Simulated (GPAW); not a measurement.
Records of electronic-structure calculations.

How the form of the self-energy moves the gap of Mg2Ge (Fm-3m). The structure is cubic, space group Fm-3m (No. 225). Conventional cell: a = 6.378 Å, b = 6.378 Å, c = 6.378 Å, α = 90.00°, β = 90.00°, γ = 90.00°. Nearest to Mg lie 4 Ge at 2.76 Å. Ge has 8 Mg at 2.76 Å nearest. Farther neighbours are not listed. The calculation used DFT, LDA, plane waves, PAW (and 3 further levels or steps) in GPAW 26.7.0, with cutoff 450 eV, GPAW PAW setups 1.2.1 data release, 4×4×4 k-mesh, nbands 775 in one of its runs. The G0W0, Godby-Needs plasmon pole is 0.436 eV, the one-shot HSE06 is 0.550 eV and the one-shot PBE0 is 1.126 eV. The G0W0, full frequency, Hilbert transform is 0.475 eV and the known limits are not at the basis limit; no spin-orbit coupling; coarse k mesh. It took 5 runs, 11 min in all on 4 MPI ranks of Intel Xeon Platinum 8559C (Emerald Rapids), shared host (the runs of this entry). One-shot HSE06: +0.115 eV against G0W0, Godby-Needs plasmon pole. One-shot PBE0: +0.691 eV against G0W0, Godby-Needs plasmon pole. The database entry behind the starting cell differs from later determinations by our own check (0.1 to 0.3 % short, probably kX units). The cell and positions come from the Crystallography Open Database and are kept as given unless a step says otherwise. Limits: no spin-orbit coupling. Bands and cutoff are finite, so the gap is not at the basis limit. The miss can reach some tenths of an eV and take either sign; the mesh is an error of its own. The 4×4×4 mesh is coarse for this cell, which bears on the long-range parts of exchange and screening.

[Runs of the session that timed out or met a known fault of the program may be left out.]

[Hosts, paths, dates, database ids (printed as entryN), source tags and the programs' standing remarks are cut or masked in the printed files.]
